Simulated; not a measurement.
# Effective band structure of CePb3

Aim: the bands of CePb3 unfolded onto the small cell's zone, to see what the superstructure does to them. Spin–orbit coupling is left out of the bands unless a step names it.

Main program and level: unnamed code; DFT, LDA+U, plane-wave PAW, default files, scalar-relativistic.

The database entry behind the starting cell is an old determination (1935), so it need not match the best structure at ambient conditions.

In doubt: a part-filled 4f shell, where there is one, can sit in one of many states, so energies may not be the lowest and differences between runs may mislead; derivatives with an open 4f shell can jump between states, which bears on forces and vibrations.

## 1. The structure

Symmetry: Pm-3m, No. 221, cubic system. Conventional cell: a = 4.864 Å, b = 4.864 Å, c = 4.864 Å, α = 90.00°, β = 90.00°, γ = 90.00°. Nearest to Pb lie 8 Pb at 3.44 Å and 4 Ce at 3.44 Å. Ce has 12 Pb at 3.44 Å nearest. Farther neighbours are not listed.

## 2. Effective bands

The supercell folds the bands of 4 small cells together. Projecting each state on the small cell's wave vectors undoes that and gives the initial-state part of what angle-resolved photoemission maps, without matrix elements.

Input file input.yaml:

```yaml
crystal:
  lattice:
    - [4.864, 0.0, 0.0]
    - [0.0, 4.864, 0.0]
    - [0.0, 0.0, 4.864]
  atoms:
    - { symbol: Pb, position: [0.5, 0.5, 0.0] }
    - { symbol: Pb, position: [0.5, 0.0, 0.5] }
    - { symbol: Pb, position: [0.0, 0.5, 0.5] }
    - { symbol: Ce, position: [0.0, 0.0, 0.0], spin: 1.0 }
magnetization:
  spin_polarized: true
kpoints:
  mp_grid: { grid: [8, 8, 8] }
  band_path:
    path:
      - [[0.0, 0.0, 0.0], [0.0, 0.5, 0.0], [0.5, 0.5, 0.0], [0.0, 0.0, 0.0], [0.5, 0.5, 0.5], [0.0, 0.5, 0.0]]
      - [[0.5, 0.5, 0.5], [0.5, 0.5, 0.0]]
    npoints: 8
scf:
  occupations: { method: fermi_dirac, width: 0.05 }
  n_extra_bands: 10
hamiltonian:
  xc: lda
  pseudopotentials: { kind: paw }
  hubbard: [{ species: Ce, l: f, u_eff: 5 }]
output:
  forces: true
  stress: true
  dos:
    projected: true
    de: 0.05
    e_range: [-30, 12]
    nscf_kmesh: { grid: [10, 10, 10] }
  fatbands: true
  eigenstates:
    kpoints:
      - [0.0, 0.0, 0.0]
      - [0.0, 0.08333333, 0.0]
      - [0.0, 0.16666667, 0.0]
      - [0.0, 0.25, 0.0]
      - [0.0, 0.33333333, 0.0]
      - [0.0, 0.41666667, 0.0]
      # [... 44 more points ...]
      - [0.16666667, 0.0, 0.0]
      - [0.08333333, 0.0, 0.0]
    e_range: [-9.0, 4.0]
    unfold: { supercell_matrix: [[-1, 1, 1], [1, -1, 1], [1, 1, -1]] }
```

Command:

```bash
> dft run input.yaml --threads 4 --pin off --max-ram 8192MiB --backend cpu --events-out ev --progress --plain --runs-dir out
```

Numbers of over 12 decimals in the logs are rounded to 6 here.

Log:

```text
Pb: projections on atomic orbitals take those of the free atom [Xe 4f14] 5d10 6s2 6p2, of charge +0.00 (hamiltonian.pseudopotentials.projection_atoms); the dataset's partial waves leave at most 2.1e-5 of an orbital's norm unspanned inside its sphere
Ce: projections on atomic orbitals take those of the free atom [Kr 4d10] 4f1 5s2 5p6 5d1 6s2, of charge +0.00 (hamiltonian.pseudopotentials.projection_atoms); the dataset's partial waves leave at most 1.4e-5 of an orbital's norm unspanned inside its sphere
scf.n_extra_bands = 10 over 27 filled bands (N_el = 54.0): the run solves 37 bands
Engine: dft, x86_64-unknown-linux-gnu
Pseudopotentials: kind: paw
Pseudopotential: Pb, paw, valence charge 14, recommended cutoff 420 eV (normal), Pb.paw
Pseudopotential: Ce, paw, valence charge 12, recommended cutoff 420 eV (normal), Ce.paw
Functional definition: SPW92
  exchange = slater_x
  correlation = pw_c
Crystal: 4 atoms, lattice volume = 115.075 Å³
Basis set: ecut = 420 eV, 2301 PW (Γ)
Bands: 42, of which v1, the nominal top of the filled ones, is band 27 counted from 1 (26 counted from 0)
Symmetry: 48 space group operations
Space group: Pm-3m (ITA 221), of the structure as read, at distance tolerance 4.9e-5 Å
Magnetic group: BNS 221.92 (UNI 1594), of the structure as read, at distance tolerance 4.9e-5 Å
k-points: 35 of 512
Non-local potential: Pb, projectors of the file, l = 0: 2, l = 1: 2, l = 2: 2, l = 3: 2
Non-local potential: Ce, projectors of the file, l = 0: 3, l = 1: 2, l = 2: 2, l = 3: 3
PAW form: soft (Blöchl's): semilocal exchange-correlation on the pseudo side does not see the compensation charge
PAW frozen core: Pb, regenerated for the run's functional, and the local potential with it (the file was generated under x = pbe(κ = 0.804, μ = 0.219515), c = pbe(β = 0.066725))
PAW frozen core: Ce, regenerated for the run's functional, and the local potential with it (the file was generated under x = pbe(κ = 0.804, μ = 0.219515), c = pbe(β = 0.066725))
PAW one-centre angular grid: Pb, 590 points (default); XC on 64 Gauss nodes
PAW one-centre angular grid: Ce, 590 points (default); XC on 64 Gauss nodes
Initial density: superposition of atomic densities (chi_scale 0.1, normalization cell, long waves kept (reshape's long-wave potential 0.00 eV rms))
Initial wavefunctions: pseudopotential atomic-orbital guess
Functional: x = slater, c = lda
SCF iter   1: F=—  HF=-41207.446574 eV  |F-HF|=—  |Δ(HF+E_count)|=         —  Δρ=5.96e-2 (↑2.85e-2 ↓5.96e-2)  dr2=7.31e0  dr2_m=5.84e-1  M=1.054 μB ∫|m|=1.083 μB  β_m=0.30  ethr=3.10e-3  ⟨swp⟩=5.7  Hψ=13079  notcnv=0  defer=77
preconditioner: auto → Kerker (q_TF=auto, 2.405 Å⁻¹)  [metal: Δε(μ)=0.014 eV  Ē_g=14.371 eV  σ=0.050 eV  W_gap=0.07  n_scr=26 (ndim 8)  ℏωp=25.0 eV  f_vac=0.001  D(μ)=1.89/eV (n_scr^D=6)]
spin=Collinear: Kerker preconditioning applied to the charge; magnetization (m = ρ↑ − ρ↓) channel mixes plain (no charge-response kernel on spin).
SCF iter   2: F=—  HF=-41206.203398 eV  |F-HF|=—  |Δ(HF+E_count)|=    1.24e0  Δρ=4.16e-2 (↑1.91e-2 ↓4.16e-2)  dr2=3.20e0  dr2_m=2.95e-1  M=1.047 μB ∫|m|=1.069 μB  β_m=0.59  ethr=3.10e-3  ⟨swp⟩=2.1  Hψ=3931  notcnv=0  defer=1
SCF iter   3: F=—  HF=-41205.340653 eV  |F-HF|=—  |Δ(HF+E_count)|=   8.63e-1  Δρ=4.64e-3 (↑3.94e-3 ↓4.64e-3)  dr2=1.29e-1  dr2_m=3.84e-3  M=1.010 μB ∫|m|=1.040 μB  β_m=0.73  ethr=3.10e-3  ⟨swp⟩=3.2  Hψ=6445  notcnv=0  defer=1
SCF iter   4: F=—  HF=-41205.320076 eV  |F-HF|=—  |Δ(HF+E_count)|=   2.06e-2  Δρ=1.46e-3 (↑1.42e-3 ↓1.46e-3)  dr2=2.19e-2  dr2_m=5.70e-5  M=1.016 μB ∫|m|=1.041 μB  β_m=0.87  ethr=2.39e-4  ⟨swp⟩=3.2  Hψ=5753  notcnv=0
SCF iter   5: F=—  HF=-41205.316334 eV  |F-HF|=—  |Δ(HF+E_count)|=   3.74e-3  Δρ=4.17e-4 (↑3.88e-4 ↓4.17e-4)  dr2=2.41e-3  dr2_m=5.14e-6  M=1.021 μB ∫|m|=1.044 μB  β_m=0.93  ethr=4.06e-5  ⟨swp⟩=2.1  Hψ=4019  notcnv=0
SCF iter   6: F=—  HF=-41205.316603 eV  |F-HF|=—  |Δ(HF+E_count)|=   2.69e-4  Δρ=1.47e-4 (↑1.47e-4 ↓1.36e-4)  dr2=2.13e-4  dr2_m=3.23e-6  M=1.027 μB ∫|m|=1.049 μB  β_m=0.97  ethr=4.46e-6  ⟨swp⟩=2.1  Hψ=5510  notcnv=0
SCF iter   7: F=—  HF=-41205.316560 eV  |F-HF|=—  |Δ(HF+E_count)|=   4.36e-5  Δρ=3.55e-5 (↑3.53e-5 ↓3.55e-5)  dr2=3.80e-6  dr2_m=6.31e-7  M=1.027 μB ∫|m|=1.049 μB  β_m=0.98  ethr=3.94e-7  ⟨swp⟩=2.0  Hψ=3548  notcnv=0
Bands: 37, of which v1, the nominal top of the filled ones, is band 27 counted from 1 (26 counted from 0)
Symmetry: 16 space group operations
k-points: 75 of 512
Initial density: handed on by an earlier stage of this run
SCF iter   1: F=—  HF=-41205.317389 eV  |F-HF|=—  |Δ(HF+E_count)|=         —  Δρ=1.21e-2 (↑1.21e-2 ↓3.72e-4)  dr2=3.35e-2  dr2_m=4.04e-2  M=1.023 μB ∫|m|=1.064 μB  ethr=1.85e-6  ⟨swp⟩=9.2  Hψ=35569  notcnv=0  defer=31
iteration 1: the SCF starts in the orbital order of the open f shells that the search before it chose, by its bands or by converging an SCF in each of two, with that order's moments; no other order was found more than 0.2 meV higher (one found slightly lower counts as degenerate)
preconditioner: auto → Kerker (q_TF=auto, 2.405 Å⁻¹)  [metal: Δε(μ)=0.063 eV  Ē_g=14.145 eV  σ=0.050 eV  W_gap=0.29  n_scr=26 (ndim 8)  ℏωp=25.0 eV  f_vac=0.001  D(μ)=2.38/eV (n_scr^D=18)]
spin=Collinear: Kerker preconditioning applied to the charge; magnetization (m = ρ↑ − ρ↓) channel mixes plain (no charge-response kernel on spin).
SCF iter   2: F=—  HF=-41205.320526 eV  |F-HF|=—  |Δ(HF+E_count)|=   3.14e-3  Δρ=6.57e-4 (↑2.05e-4 ↓6.57e-4)  dr2=3.48e-4  dr2_m=7.38e-5  M=1.023 μB ∫|m|=1.067 μB  β_m=0.30  ethr=1.85e-6  ⟨swp⟩=3.8  Hψ=17803  notcnv=1
SCF iter   3: F=—  HF=-41205.320508 eV  |F-HF|=—  |Δ(HF+E_count)|=   1.80e-5  Δρ=4.79e-4 (↑1.51e-4 ↓4.79e-4)  dr2=2.04e-4  dr2_m=3.94e-5  M=1.023 μB ∫|m|=1.067 μB  β_m=0.65  ethr=6.44e-7  ⟨swp⟩=1.0  Hψ=5557  notcnv=0
SCF iter   4: F=—  HF=-41205.320478 eV  |F-HF|=—  |Δ(HF+E_count)|=   2.97e-5  Δρ=2.83e-5 (↑2.47e-5 ↓2.83e-5)  dr2=6.54e-6  dr2_m=2.36e-8  M=1.023 μB ∫|m|=1.068 μB  β_m=0.82  ethr=3.77e-7  ⟨swp⟩=2.1  Hψ=7992  notcnv=0
SCF iter   5: F=—  HF=-41205.320476 eV  |F-HF|=—  |Δ(HF+E_count)|=   1.67e-6  Δρ=9.45e-6 (↑7.44e-6 ↓9.45e-6)  dr2=7.45e-7  dr2_m=8.88e-9  M=1.023 μB ∫|m|=1.068 μB  β_m=0.91  ethr=1.21e-8  ⟨swp⟩=2.0  Hψ=7432  notcnv=0
SCF iter   6: F=-41205.320476 eV  HF=-41205.320476 eV  |F-HF|=9.09e-9  |Δ(HF+E_count)|=   2.05e-7  Δρ=2.09e-6 (↑1.82e-6 ↓2.09e-6)  dr2=2.46e-8  dr2_m=2.46e-10  M=1.023 μB ∫|m|=1.068 μB  ethr=1.85e-10  ⟨swp⟩=6.9  Hψ=25597  notcnv=0
SCF 1 converged in 6 iterations: F = -41205.320476 eV  dr2 = 2.46e-8
  greatest PAW one-centre occupation: 0.982 electrons in one spin orbital (limit 2), on the Ce atom at site 3 (counted from 0), in its partial waves of l = 0
NSCF: frozen V_eff on 50 k-points
NSCF: frozen V_eff on 126 k-points
[...]
SCF converged after 13 iterations (7 of them in the search for the orbital order of the open f shells)
Magnetization: 1.0231 μB (27.5116 up, 26.4884 down)
Absolute magnetization: 1.0523 μB (∫|ρ↑−ρ↓|, with the PAW one-centre terms)
Spin contamination: 0.0415 ħ² per cell (⟨S²⟩ above its minimum at these occupations)
Per-site moments (μB) at R_I (Å): [(0.00110927, 1.418739), (-0.00227657, 1.418739), (-0.00227657, 1.418739), (1.004313, 1.418739)]
Free energy (F): -41205.320476 eV
Harris-Foulkes:  -41205.320476 eV  (|F-HF|=9.09e-9)
Internal energy: -41205.303388 eV  (E = F + TS)
E sigma→0 (E₀):  -41205.311932 eV
Entropy (-TS):   -0.017088 eV (-4.272 meV/atom)
Fermi energy:    12.422841 eV
--- Per-component energies (eV) ---
  E_band       = -85.118104
  E_kinetic    = 1242.498176
  E_local      = -3329.564922  (includes V_loc(G=0)·N_el)
  E_nonlocal   = 1027.801679
  E_hartree    = 1305.763554
  E_xc         = -878.462777
  E_vxc        = -647.504370  (∫ρ·V_xc dr)
  E_hubbard    = 0.224359  (on-site DFT+U / exact-exchange correction)
  E_vhub       = -2.223238  (the Hubbard potential's part of the band-sum identity)
  E_paw        = -35616.295904  (= ΣΔE_a)
  E_vpaw       = -987.652219  (= ΣTr[D̂ρ^β])
  E_aug_tail   = 0.000128  (compensation charges beyond the density's cutoff)
  E_ewald      = -4957.469890
  E_core_change = 0.202209  (= ΣΔE_core)
  E_smearing   = -0.017088  (= −TS)
  E_closure    = 0.000000  (closes the sum)
  Σ components = -41205.320476   (vs F -41205.320476, Δ=0.00e0)
--- Forces (eV/Å), atoms counted from 1 ---
  atom   1  Pb     0.00000000     0.00000000     0.00000000
  atom   2  Pb     0.00000000     0.00000000     0.00000000
  atom   3  Pb     0.00000000    -0.00000000     0.00000000
  atom   4  Ce    -0.00000000     0.00000000     0.00000000
  max |Σ_I F_I| component: 1.81e-28 eV/Å
--- Stress (GPa, compression-positive) ---
       -1.391876       0.000000       0.000000
        0.000000      -1.391876       0.000000
        0.000000       0.000000      -1.434365
  P = ⅓ Tr σ = -1.4060 GPa (-14.060 kbar)
--- Band table (eV; the first three rows and the last of 150) ---
  k-point 0 ↑: bands = [... 23 lower, 9.8882, 9.8882, 9.8901, 13.4961, 13.4961, 13.7295, 13.7326, 13.8229, ... 6 higher]
  k-point 1 ↑: bands = [... 23 lower, 9.8994, 9.8994, 10.1188, 12.7153, 12.9917, 12.9917, 13.8205, 13.8301, ... 6 higher]
  k-point 2 ↑: bands = [... 23 lower, 9.9048, 9.9048, 10.6953, 11.6243, 12.6021, 12.6021, 13.8429, 13.9842, ... 6 higher]
  k-point 74 ↓: bands = [... 23 lower, 9.6212, 9.6294, 9.6294, 14.7953, 14.7953, 14.7980, 14.8476, 14.9321, ... 6 higher]
Occupation matrices written to <dir>
```

Wall time 23 s (4 threads of Intel Xeon Platinum 8559C (Emerald Rapids), shared host); peak memory 1.1 GiB; 87 s of CPU time.

Numbers from this step:

* free energy: -41205.3205 eV
* energy at zero smearing: -41205.3119 eV
* smearing term TS: 0.01709 eV
* Fermi energy: 12.42 eV
* magnetization: 1.023 μB
* absolute magnetization: 1.052 μB
* site moments: 0.001109, -0.002277, -0.002277, 1.004 μB
* symmetry operations: 16
* pressure: -1.406 GPa
* zero of energy: Fermi level
* share of occupied states in no projected shell: 0.0022 of the occupied states in the window
* DOS at the Fermi level: 2.649 states/eV/cell

A(k,E), total, spin up over k along the path and E. Zero: Fermi level.

Ten even steps from '0' (0.00 eV⁻¹) to '9' (2.59 eV⁻¹), each cell a mean:
```
366666559966669634677778776565
423357952111121144411001201227
100101410000021010000001122014
000123021113420000010000123221
000110000100100000000000101110
000210010000000000020000000000
000010001002000000000000000110
000011001034200000011000020200
000002003740010000000000033000
000001655300000000003123436656
111112221221121111112643431222
000000000010000000000001000000
000000000001100000000001000000
000000000000000000000010000000
000000000000000000000000000000
000000000000000000000000000000
000000000000000000000000000000
000000000000000000000000002200
000000440000000000000000021134
000002003300000000000000100000
000001000120000000000001100000
000020000013100000000243000000
```
Columns: k along the path (Å⁻¹) from 0 to 5.80 (not evenly spaced); rows upwards: E (eV) from -8.73 to 2.08.

A(k,E), total, spin dn over k along the path and E. Zero: Fermi level.

Values in eV⁻¹, 12 rows by 16 columns, each cell a mean:
```
0.64 0.59 0.85 1.49 0.80 0.47 0.47 0.73 0.65 0.90 0.53 0.26 0.44 0.25 0.34 1.10
0.16 0.13 0.20 0.72 0.28 0.21 0.53 0.43 0.17 0.09 0.28 0.02 0.14 0.58 0.21 0.61
0.05 0.35 0.61 0.06 0.27 0.26 0.34 0.15 0.05 0.04 0.17 0.01 0.06 0.19 0.72 0.26
0.01 0.10 0.36 0.02 0.27 0.23 0.41 0.07 0.04 0.06 0.13 0.01 0.02 0.24 0.28 0.09
0.04 0.06 0.31 0.27 0.69 1.18 0.20 0.14 0.03 0.05 0.26 0.04 0.06 0.68 0.44 0.17
0.09 0.09 0.08 0.68 0.55 0.13 0.01 0.10 0.09 0.06 0.12 0.83 0.75 0.64 0.86 0.79
0.00 0.00 0.01 0.01 0.02 0.16 0.22 0.03 0.00 0.02 0.06 0.06 0.23 0.03 0.02 0.01
0.00 0.00 0.00 0.01 0.01 0.01 0.04 0.00 0.00 0.00 0.00 0.14 0.09 0.01 0.01 0.01
0.00 0.00 0.00 0.01 0.01 0.01 0.00 0.00 0.00 0.00 0.00 0.01 0.01 0.01 0.01 0.01
0.00 0.00 0.01 0.09 0.03 0.01 0.00 0.00 0.00 0.00 0.00 0.00 0.01 0.14 0.50 0.24
0.01 0.00 0.13 0.67 0.63 0.25 0.01 0.01 0.02 0.02 0.01 0.01 0.04 0.31 0.04 0.46
0.00 0.01 0.36 0.01 0.02 0.39 0.36 0.03 0.00 0.00 0.02 0.39 0.70 0.07 0.06 0.03
```
Columns: k along the path (Å⁻¹) from 0 to 5.80 (not evenly spaced); rows upwards: E (eV) from -8.73 to 2.08.

Electronic bands along the path, in eV, zero at the Fermi level; # counts the bands kept:

| point | up #8 | up #9 | up #10 | up #11 | down #7 | down #8 | down #9 | down #10 |
| --- | --- | --- | --- | --- | --- | --- | --- | --- |
| Γ | 1.04 | 1.04 | 1.27 | 1.28 | 1.22 | 1.22 | 1.32 | 1.39 |
| halfway | -1.01 | 0.15 | 0.41 | 1.39 | -0.97 | 0.20 | 0.26 | 1.58 |
| X | -0.46 | 0.09 | 0.31 | 0.91 | -0.42 | 0.13 | 0.16 | 0.93 |
| halfway | -0.91 | -0.75 | 0.51 | 1.25 | -0.90 | -0.71 | 0.54 | 1.40 |
| M | -1.16 | 0.25 | 0.35 | 0.35 | -1.17 | 0.27 | 0.41 | 0.41 |
| halfway | -0.62 | -0.19 | 0.28 | 1.29 | -0.65 | -0.16 | 0.40 | 1.31 |
| Γ | 1.04 | 1.04 | 1.27 | 1.28 | 1.22 | 1.22 | 1.32 | 1.39 |
| halfway | -0.60 | 0.01 | 0.06 | 1.75 | -0.58 | 0.05 | 0.07 | 1.93 |
| R | -2.86 | 1.84 | 1.84 | 1.96 | -2.83 | 2.34 | 2.34 | 2.34 |
| halfway | -1.32 | 0.15 | 1.10 | 1.57 | -1.29 | 0.21 | 1.21 | 1.66 |
| X | -0.46 | 0.09 | 0.31 | 0.91 | -0.42 | 0.13 | 0.16 | 0.93 |
| jump to R | -2.86 | 1.84 | 1.84 | 1.96 | -2.83 | 2.34 | 2.34 | 2.34 |
| halfway | -2.36 | 1.44 | 1.44 | 1.91 | -2.32 | 1.67 | 1.67 | 2.07 |
| M | -1.16 | 0.25 | 0.35 | 0.35 | -1.17 | 0.27 | 0.41 | 0.41 |

Of the projections kept (Pb s, Pb p, Ce s, Ce d, Ce f, not projected), the largest for each band there; the rest of the weight can lie on other orbitals:

```
point      up #8      up #9     up #10     up #11    down #7    down #8    down #9   down #10
    Γ  Pb p 0.52  Pb p 0.52  Ce d 0.82  Ce d 0.82  Pb p 0.64  Pb p 0.64  Ce d 0.82  Pb p 0.77
    X  Pb p 0.45  Pb p 0.87  Pb p 0.89  Pb p 0.57  Pb p 0.45  Pb p 0.89  Pb p 0.90  Pb p 0.59
    M  Pb p 0.74  Pb p 0.90  Pb p 0.71  Pb p 0.71  Pb p 0.74  Pb p 0.92  Pb p 0.74  Pb p 0.74
    Γ  Pb p 0.52  Pb p 0.52  Ce d 0.82  Ce d 0.82  Pb p 0.64  Pb p 0.64  Ce d 0.82  Pb p 0.77
    R  Pb p 0.94  Ce f 0.96  Ce f 0.96  Ce f 0.99  Pb p 0.94  Ce f 0.95  Ce f 0.95  Ce s 0.97
    X  Pb p 0.45  Pb p 0.87  Pb p 0.89  Pb p 0.57  Pb p 0.45  Pb p 0.89  Pb p 0.90  Pb p 0.59
```

Peaks of A(k,E) at the labelled points: for each region the eleven nearest the zero at most, each over 6 % of that point's highest, and the highest may be left out; weight and spread sum the levels within three half widths or 0.3 eV, so near peaks share levels. Peaks of the spectral function, the first 40 of 48 rows:

| point | weight on | E (eV) | A (1/eV) | weight near the peak | rms spread of levels (eV) |
| --- | --- | --- | --- | --- | --- |
| Γ | total | -3.07 | 1.405 | 0.224 | 0 |
| Γ | total | -2.55 | 1.353 | 0.218 | 0.008 |
| Γ | total | 1.05 | 1.406 | 0.629 | 0.109 |
| Γ | total | 1.37 | 5.819 | 1.803 | 0.101 |
| Γ | total | 1.55 | 3.223 | 1.687 | 0.093 |
| Γ | total | 2.09 | 2.361 | 0.576 | 0.044 |
| Γ | total | 2.15 | 2.414 | 0.576 | 0.044 |
| X | total | -7.03 | 8.115 | 1.324 | 0.004 |
| X | total | -3.07 | 1.783 | 0.268 | 0 |
| X | total | -2.55 | 11.8 | 1.928 | 0.009 |
| X | total | 1.05 | 3.923 | 1.797 | 0.104 |
| X | total | 1.37 | 11.31 | 3.755 | 0.106 |
| X | total | 1.55 | 5.709 | 3.255 | 0.093 |
| X | total | 2.07 | 5.131 | 0.96 | 0.039 |
| U | total | -2.31 | 8.718 | 1.711 | 0.103 |
| U | total | -1.99 | 7.84 | 1.264 | 0.009 |
| U | total | -0.73 | 0.598 | 0.117 | 0.031 |
| U | total | -0.15 | 1.828 | 0.286 | 0.008 |
| U | total | 0.37 | 2.643 | 0.414 | 0.004 |
| U | total | 1.31 | 1.557 | 0.259 | 0.02 |
| U | total | 1.77 | 3.886 | 1.701 | 0.098 |
| U | total | 1.95 | 6.727 | 2.315 | 0.126 |
| U | total | 2.07 | 4.735 | 2.051 | 0.109 |
| K | total | -2.31 | 8.718 | 1.711 | 0.103 |
| K | total | -1.99 | 7.84 | 1.264 | 0.009 |
| K | total | -0.73 | 0.598 | 0.117 | 0.031 |
| K | total | -0.15 | 1.828 | 0.286 | 0.008 |
| K | total | 0.37 | 2.643 | 0.414 | 0.004 |
| K | total | 1.31 | 1.557 | 0.259 | 0.02 |
| K | total | 1.77 | 3.886 | 1.701 | 0.098 |
| K | total | 1.95 | 6.727 | 2.315 | 0.126 |
| K | total | 2.07 | 4.735 | 2.051 | 0.109 |
| L | total | -8.57 | 9.457 | 1.5 | 0.003 |
| L | total | -4.55 | 3.188 | 0.5 | 0 |
| L | total | -2.85 | 8.736 | 1.75 | 0.045 |
| L | total | 1.85 | 3.658 | 1.25 | 0.138 |
| L | total | 1.97 | 2.564 | 1.75 | 0.164 |
| L | total | 2.15 | 4.862 | 2.75 | 0.12 |
| W | total | -2.59 | 10.43 | 1.839 | 0.019 |
| W | total | -1.95 | 4.977 | 0.893 | 0.019 |

The DOS has structure finer than the step of the table below, so its rows give means over 1 eV, whole bins alone (the curve runs from -19.8 to 1.88 eV). Peaks (eV: height): total -18.3: 17.5, -17.9: 16.3, -16.8: 103; Pb 6p -3.0: 1.90, -2.5: 2.66, -0.1: 1.90, 0.5: 2.40; Pb 6s -10.0: 0.977, -8.5: 3.29; Ce 5d -1.6: 1.01, -1.1: 0.863, 0.5: 1.17, 1.7: 2.54; Ce 4f -2.9: 3.43.

* holds the states left over by the projection beside any projected weight of its own. The DOS by E, zero at the Fermi level; means over each step; 7 of 9 lines; values in states/eV/cell:

| E (eV) | total | Pb 6p | Pb 6s | Ce 5d | Ce 4f | Ce 6s | Ce 6p* |
| --- | --- | --- | --- | --- | --- | --- | --- |
| -19 | 0 | 0 | 0 | 0 | 0 | 0 | 0 |
| -18 | 6.00 | 0.146 | 0.0282 | 0.00364 | 1.1e-4 | 0.00377 | 0 |
| -17 | 30.0 | 0.0491 | 0.0173 | 0.0395 | 0.00201 | 0.00907 | 0 |
| -16 | 0 | 0 | 0 | 0 | 0 | 0 | 0 |
| -15 | 0 | 0 | 0 | 0 | 0 | 0 | 0 |
| -14 | 0 | 0 | 0 | 0 | 0 | 0 | 0 |
| -13 | 0 | 0 | 0 | 0 | 0 | 0 | 0 |
| -12 | 3.5e-4 | 6.3e-6 | 2.2e-4 | 0 | 0 | 1.3e-4 | 8.2e-7 |
| -11 | 0.424 | 0.0557 | 0.268 | 0.00351 | 2.9e-5 | 0.0897 | 0.00661 |
| -10 | 1.17 | 0.237 | 0.788 | 0.0555 | 1.9e-4 | 0.0595 | 0.0292 |
| -9 | 1.56 | 0.235 | 1.13 | 0.120 | 0.00159 | 0.0418 | 0.0237 |
| -8 | 2.05 | 0.221 | 1.60 | 0.176 | 0.00545 | 0.0125 | 0.0208 |
| -7 | 0.798 | 0.0416 | 0.683 | 0.0600 | 0.00451 | 9.5e-4 | 0.00363 |
| -6 | 0 | 0 | 0 | 0 | 0 | 0 | 0 |
| -5 | 2.8e-4 | 2.7e-4 | 3.7e-6 | 0 | 0 | 0 | 5.3e-6 |
| -4 | 0.737 | 0.553 | 0.0266 | 0.0732 | 0.0106 | 0.0577 | 0.0138 |
| -3 | 3.20 | 1.67 | 0.101 | 0.325 | 0.946 | 0.0904 | 0.0506 |
| -2 | 3.29 | 2.13 | 0.132 | 0.880 | 0.0431 | 0.0272 | 0.0605 |
| -1 | 1.81 | 1.07 | 0.172 | 0.476 | 0.0302 | 0.0327 | 0.0277 |
| 0 | 2.36 | 1.33 | 0.204 | 0.635 | 0.0989 | 0.0372 | 0.0508 |
| 1 | 2.75 | 1.19 | 0.195 | 1.00 | 0.253 | 0.0347 | 0.0694 |

(Continued in part 2 of 2.)

[Logs are printed without paths, hosts, clocks, repeated set-up lines and the standing remarks that a program may print on its own settings, such as how far it seeks lower states.]

[Hosts, paths, dates, database ids (printed as entryN), source tags and the programs' standing remarks are cut or masked in the printed files.]

[Maps of the electrostatic potential energy from the program leave out the sawtooth potential of an applied field or a dipole correction, so their vacuum need not be flat; work functions include it.]
